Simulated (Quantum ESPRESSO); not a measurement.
# BAs (F-43m): thermal conductivity from displaced supercells, part 4 of 5

Aim: the lattice thermal conductivity of BAs, from forces on displaced supercells.

What experiment has found for this phase:
- thermal conductivity 1160 W/m/K near room temperature (given in “Boron isotope effect on the thermal conductivity of boron arsenide single crystals”, 2019, arxiv:1910.02152)
- thermal conductivity 1000 W/m/K near room temperature (given in “Thermal expansion coefficient and lattice anharmonicity of cubic boron arsenide”, 2019, arxiv:1903.01668)

Quantum ESPRESSO 7.5; DFT LDA, scalar-relativistic, plane waves, GBRV ultrasoft pseudopotentials.

So far. Step 3 (Finding the static equilibrium): After the last step pw.x solved the final cell once more on a basis chosen for it, which moves the energy without moving the atoms. Step 4 (Ground state at this cell): On a basis chosen for the relaxed cell the pressure is 0.002 GPa, small enough for phonons. The relaxed cell has a = 4.748 Å (conventional setting).

### 5. Zone-centre response

In a polar crystal the Born charges and ε∞ give the long-range dipole term that a finite supercell misses. They are those of this k-mesh and were not tested on a denser one; where the gap is small they converge slowly, and the LO modes with them.

File ph.in:

```
phonons
 &inputph
    prefix='x',
    outdir='./tmp',
    fildyn='x.dyn',
    tr2_ph=1.0d-18,
    epsil=.true.,
 /
0.000000000 0.000000000 0.000000000
```

File scf.in:

```
 &control
    calculation='scf',
    prefix='x',
    outdir='./tmp',
    pseudo_dir='./pseudo',
    tprnfor=.true.,
    tstress=.true.,
 /
 &system
    ibrav=0,
    nat=2,
    ntyp=2,
    ecutwfc=40.0,
    ecutrho=240.0,
    occupations='fixed',
    nbnd=6,
 /
 &electrons
    conv_thr=1.0d-12,
    mixing_beta=0.7,
    electron_maxstep=100,
 /
ATOMIC_SPECIES
 B      10.8100  B.upf
 As     74.9216  As.upf
CELL_PARAMETERS angstrom
     0.000000000    2.374000000    2.374000000
     2.374000000    0.000000000    2.374000000
     2.374000000    2.374000000    0.000000000
ATOMIC_POSITIONS crystal
 B      0.000000000   0.000000000   0.000000000
 As     0.250000000   0.250000000   0.250000000
K_POINTS automatic
 12 12 12 0 0 0
```

On the command line:

```bash
$ OMP_NUM_THREADS=1 mpirun -n 8 ph.x -nk 8 -in ph.in > ph.out
```

What it wrote:

```text
[banner, memory and clock lines left out]
Program PHONON v.7.5

     ./tmp/x.save/

     IMPORTANT: XC functional enforced from input :
     Exchange-correlation= PZ
                           (   1   1   0   0   0   0   0)
     Any further DFT definition will be discarded
     Please, verify this is what you really want

     G-vector sticks info

     Reading collected, re-writing distributed wavefunctions in ./tmp/

     Number and degeneracy of irreps per q-point
       N         xq(1)         xq(2)         xq(3)   N irreps
       1   0.000000000   0.000000000   0.000000000       2
        3   3

     Calculation of q =    0.0000000   0.0000000   0.0000000

     phonons

     bravais-lattice index     =            0
     lattice parameter (alat)  =       6.3445  a.u.
     unit-cell volume          =     180.5796 (a.u.)^3
     number of atoms/cell      =            2
     number of atomic types    =            2
     kinetic-energy cut-off    =      40.0000  Ry
     charge density cut-off    =     240.0000  Ry
     convergence threshold     =      1.0E-18
     beta                      =       0.7000
     number of iterations used =            4
     Exchange-correlation= PZ
                           (   1   1   0   0   0   0   0)

     celldm(1)=    6.34446  celldm(2)=    0.00000  celldm(3)=    0.00000
     celldm(4)=    0.00000  celldm(5)=    0.00000  celldm(6)=    0.00000

     crystal axes: (cart. coord. in units of alat)
               a(1) = (  0.0000  0.7071  0.7071 )
               a(2) = (  0.7071  0.0000  0.7071 )
               a(3) = (  0.7071  0.7071  0.0000 )

     reciprocal axes: (cart. coord. in units 2 pi/alat)
               b(1) = ( -0.7071  0.7071  0.7071 )
               b(2) = (  0.7071 -0.7071  0.7071 )
               b(3) = (  0.7071  0.7071 -0.7071 )

     Atoms inside the unit cell:

     Cartesian axes

     site n.  atom      mass           positions (alat units)
        1  B      10.8100   tau(    1) = (    0.00000    0.00000    0.00000  )
        2  As     74.9216   tau(    2) = (    0.35355    0.35355    0.35355  )

     Computing dynamical matrix for
                    q = (   0.0000000   0.0000000   0.0000000 )

     25 Sym.Ops. (with q -> -q+G )

     G cutoff =  244.7038  (  11311 G-vectors)     FFT grid: ( 32, 32, 32)
     G cutoff =  163.1358  (   6183 G-vectors)  smooth grid: ( 25, 25, 25)
     number of k points=    72
                       cart. coord. in units 2pi/alat
        k(    1) = (   0.0000000   0.0000000   0.0000000), wk =   0.0011574
        k(    2) = (   0.0589256   0.0589256  -0.0589256), wk =   0.0092593
        k(    3) = (   0.1178511   0.1178511  -0.1178511), wk =   0.0092593
        k(    4) = (   0.1767767   0.1767767  -0.1767767), wk =   0.0092593
        k(    5) = (   0.2357023   0.2357023  -0.2357023), wk =   0.0092593
        k(    6) = (   0.2946278   0.2946278  -0.2946278), wk =   0.0092593
        k(    7) = (  -0.3535534  -0.3535534   0.3535534), wk =   0.0046296
        k(    8) = (   0.1178511   0.0000000  -0.0000000), wk =   0.0069444
        k(    9) = (   0.1767767   0.0589256  -0.0589256), wk =   0.0277778
        k(   10) = (   0.2357023   0.1178511  -0.1178511), wk =   0.0277778
        k(   11) = (   0.2946278   0.1767767  -0.1767767), wk =   0.0277778
        k(   12) = (   0.3535534   0.2357023  -0.2357023), wk =   0.0277778
        k(   13) = (  -0.2946278  -0.4124790   0.4124790), wk =   0.0277778
        k(   14) = (  -0.2357023  -0.3535534   0.3535534), wk =   0.0277778
        k(   15) = (  -0.1767767  -0.2946278   0.2946278), wk =   0.0277778
        k(   16) = (  -0.1178511  -0.2357023   0.2357023), wk =   0.0277778
[...]
k(   65) = (  -0.2357023  -0.4714045   0.7071068), wk =   0.0277778
        k(   66) = (  -0.1767767  -0.4124790   0.6481812), wk =   0.0555556
        k(   67) = (  -0.1178511  -0.3535534   0.5892557), wk =   0.0277778
        k(   68) = (  -0.1178511  -0.4714045   0.7071068), wk =   0.0277778
        k(   69) = (  -0.0589256  -0.4124790   0.6481812), wk =   0.0555556
        k(   70) = (   0.0000000  -0.3535534   0.5892557), wk =   0.0277778
        k(   71) = (  -0.7071068   0.2357023   0.0000000), wk =   0.0138889
        k(   72) = (  -0.7071068   0.3535534   0.0000000), wk =   0.0069444

     PseudoPot. # 1 for B  read from file:
     ./pseudo/B.upf
     Pseudo is Ultrasoft + core correction, Zval =  3.0
     Using radial grid of  781 points,  4 beta functions with:
                l(1) =   0
                l(2) =   0
                l(3) =   1
                l(4) =   1
     Q(r) pseudized with  8 coefficients,  rinner =    1.100   1.100   1.100

     PseudoPot. # 2 for As read from file:
     ./pseudo/As.upf
     Pseudo is Ultrasoft + core correction, Zval =  5.0
     Using radial grid of  875 points,  6 beta functions with:
                l(1) =   0
                l(2) =   0
                l(3) =   1
                l(4) =   1
                l(5) =   2
                l(6) =   2
     Q(r) pseudized with  8 coefficients,  rinner =    1.300   1.300   1.300
                                                       1.300   1.300

     Mode symmetry, T_d (-43m)  point group:

     Electric field:
     Dielectric constant
     Born effective charges as d Force / d E

     Atomic displacements:
     There are    2 irreducible representations

     Representation     1      3 modes -  To be done

     Representation     2      3 modes -  To be done

     Alpha used in Ewald sum =   2.5000

     Electric Fields Calculation

      thresh= 1.000E-02 alpha_mix =  0.700 |ddv_scf|^2 =  1.527E-07

      thresh= 3.908E-05 alpha_mix =  0.700 |ddv_scf|^2 =  2.045E-09

      thresh= 4.523E-06 alpha_mix =  0.700 |ddv_scf|^2 =  9.051E-11

      thresh= 9.514E-07 alpha_mix =  0.700 |ddv_scf|^2 =  3.083E-13

      thresh= 5.552E-08 alpha_mix =  0.700 |ddv_scf|^2 =  1.273E-14

      thresh= 1.128E-08 alpha_mix =  0.700 |ddv_scf|^2 =  2.365E-17

      thresh= 4.864E-10 alpha_mix =  0.700 |ddv_scf|^2 =  3.008E-19

     End of electric fields calculation

          Dielectric constant in cartesian axis

          (       9.705161599       0.000000000       0.000000000 )
          (       0.000000000       9.705161599      -0.000000000 )
          (       0.000000000      -0.000000000       9.705161599 )

          Effective charges (d Force / dE) in cartesian axis without acoustic sum rule applied (asr)

           atom    1  B     Mean Z*:       -0.53228
      Ex  (       -0.53228        0.00000       -0.00000 )
      Ey  (       -0.00000       -0.53228       -0.00000 )
      Ez  (       -0.00000       -0.00000       -0.53228 )
           atom    2  As    Mean Z*:        0.52788
      Ex  (        0.52788        0.00000        0.00000 )
      Ey  (        0.00000        0.52788       -0.00000 )
      Ez  (        0.00000       -0.00000        0.52788 )

          Effective charges Sum: Mean:       -0.00440
             -0.00440        0.00000       -0.00000
              0.00000       -0.00440       -0.00000
             -0.00000       -0.00000       -0.00440

          Effective charges (d Force / dE) in cartesian axis with asr applied:
           atom    1  B     Mean Z*:       -0.53008
      E*x (       -0.53008       -0.00000       -0.00000 )
      E*y (       -0.00000       -0.53008       -0.00000 )
      E*z (       -0.00000       -0.00000       -0.53008 )
           atom    2  As    Mean Z*:        0.53008
      E*x (        0.53008        0.00000        0.00000 )
      E*y (        0.00000        0.53008        0.00000 )
      E*z (        0.00000        0.00000        0.53008 )

     Representation #   1 modes #   1   2   3

     Self-consistent Calculation

      thresh= 1.000E-02 alpha_mix =  0.700 |ddv_scf|^2 =  9.893E-08

      thresh= 3.145E-05 alpha_mix =  0.700 |ddv_scf|^2 =  6.765E-09

      thresh= 8.225E-06 alpha_mix =  0.700 |ddv_scf|^2 =  1.439E-11

      thresh= 3.793E-07 alpha_mix =  0.700 |ddv_scf|^2 =  5.632E-13

      thresh= 7.505E-08 alpha_mix =  0.700 |ddv_scf|^2 =  1.521E-15

      thresh= 3.900E-09 alpha_mix =  0.700 |ddv_scf|^2 =  1.176E-17

      thresh= 3.429E-10 alpha_mix =  0.700 |ddv_scf|^2 =  6.533E-19

     End of self-consistent calculation

     Convergence has been achieved

     Representation #   2 modes #   4   5   6

     Self-consistent Calculation

      thresh= 1.000E-02 alpha_mix =  0.700 |ddv_scf|^2 =  5.514E-08

      thresh= 2.348E-05 alpha_mix =  0.700 |ddv_scf|^2 =  9.235E-10

      thresh= 3.039E-06 alpha_mix =  0.700 |ddv_scf|^2 =  7.014E-11

      thresh= 8.375E-07 alpha_mix =  0.700 |ddv_scf|^2 =  1.516E-13

      thresh= 3.893E-08 alpha_mix =  0.700 |ddv_scf|^2 =  3.176E-15

      thresh= 5.636E-09 alpha_mix =  0.700 |ddv_scf|^2 =  1.682E-17

      thresh= 4.101E-10 alpha_mix =  0.700 |ddv_scf|^2 =  9.144E-19

     End of self-consistent calculation

     Convergence has been achieved

     Number of q in the star =    1
     List of q in the star:
          1   0.000000000   0.000000000   0.000000000

          Dielectric constant in cartesian axis

          (       9.705161599       0.000000000       0.000000000 )
          (       0.000000000       9.705161599      -0.000000000 )
          (       0.000000000      -0.000000000       9.705161599 )

          Effective charges (d Force / dE) in cartesian axis without acoustic sum rule applied (asr)

           atom    1  B     Mean Z*:       -0.53228
      Ex  (       -0.53228        0.00000       -0.00000 )
      Ey  (       -0.00000       -0.53228       -0.00000 )
      Ez  (       -0.00000       -0.00000       -0.53228 )
           atom    2  As    Mean Z*:        0.52788
      Ex  (        0.52788        0.00000        0.00000 )
      Ey  (        0.00000        0.52788       -0.00000 )
      Ez  (        0.00000       -0.00000        0.52788 )

          Effective charges Sum: Mean:       -0.00440
             -0.00440        0.00000       -0.00000
              0.00000       -0.00440       -0.00000
             -0.00000       -0.00000       -0.00440

          Effective charges (d Force / dE) in cartesian axis with asr applied:
           atom    1  B     Mean Z*:       -0.53008
      E*x (       -0.53008       -0.00000       -0.00000 )
      E*y (       -0.00000       -0.53008       -0.00000 )
      E*z (       -0.00000       -0.00000       -0.53008 )
           atom    2  As    Mean Z*:        0.53008
      E*x (        0.53008        0.00000        0.00000 )
      E*y (        0.00000        0.53008        0.00000 )
      E*z (        0.00000        0.00000        0.53008 )

     Diagonalizing the dynamical matrix

     q = (    0.000000000   0.000000000   0.000000000 )

 **************************************************************************
     freq (    1) =      -0.248782 [THz] =      -8.298475 [cm-1]
     freq (    2) =      -0.248782 [THz] =      -8.298475 [cm-1]
     freq (    3) =      -0.248782 [THz] =      -8.298475 [cm-1]
     freq (    4) =      21.039656 [THz] =     701.807392 [cm-1]
     freq (    5) =      21.039656 [THz] =     701.807392 [cm-1]
     freq (    6) =      21.039656 [THz] =     701.807392 [cm-1]
 **************************************************************************

     Mode symmetry, T_d (-43m)  point group:

     freq (   1-   3) =         -8.3  [cm-1]   --> T_2  G_15 P_4   I+R
     freq (   4-   6) =        701.8  [cm-1]   --> T_2  G_15 P_4   I+R
```

Elapsed: 28 s, on 8 MPI ranks of Arm Neoverse N1, shared host.

This step gave:

* Γ frequencies: -8.3, -8.3, -8.3, 701.8, 701.8, 701.8 cm⁻¹ (negative: imaginary)
* Γ symmetry: T_2 G_15 P_4 I+R, T_2 G_15 P_4 I+R, T_2 G_15 P_4 I+R, T_2 G_15 P_4 I+R, T_2 G_15 P_4 I+R, T_2 G_15 P_4 I+R

ε∞:

```
9.71 0.00 0.00
0.00 9.71 0.00
0.00 0.00 9.71
```

Born charge (rows field, columns displacement), before the sum rule (e), principal values of the symmetric part by kind of site:

```tsv
atom	atoms with these values	low	middle	high	mean
B1	1	-0.5323	-0.5323	-0.5323	-0.5323
As2	1	0.5279	0.5279	0.5279	0.5279
```

In full for B1:

```
-0.5323  0.0000  0.0000
 0.0000 -0.5323  0.0000
 0.0000  0.0000 -0.5323
```

The Born charges sum to zero within 0.0044 e; the rest is removed before use. Acoustic frequencies in this log differ from zero by the error of the sum rule, which ph.x does not impose.

(Continued in part 5 of 5.)

[Logs are printed without paths, hosts, clocks, repeated set-up lines and the standing remarks that a program may print on its own settings, such as how far it seeks lower states.]

[Hosts, paths, dates, database ids (printed as entryN), source tags and the programs' standing remarks are cut or masked in the printed files.]

[A step with changed settings may run another functional than the one named; its input shows which.]

[Of the runs on displaced cells, only some may be shown.]
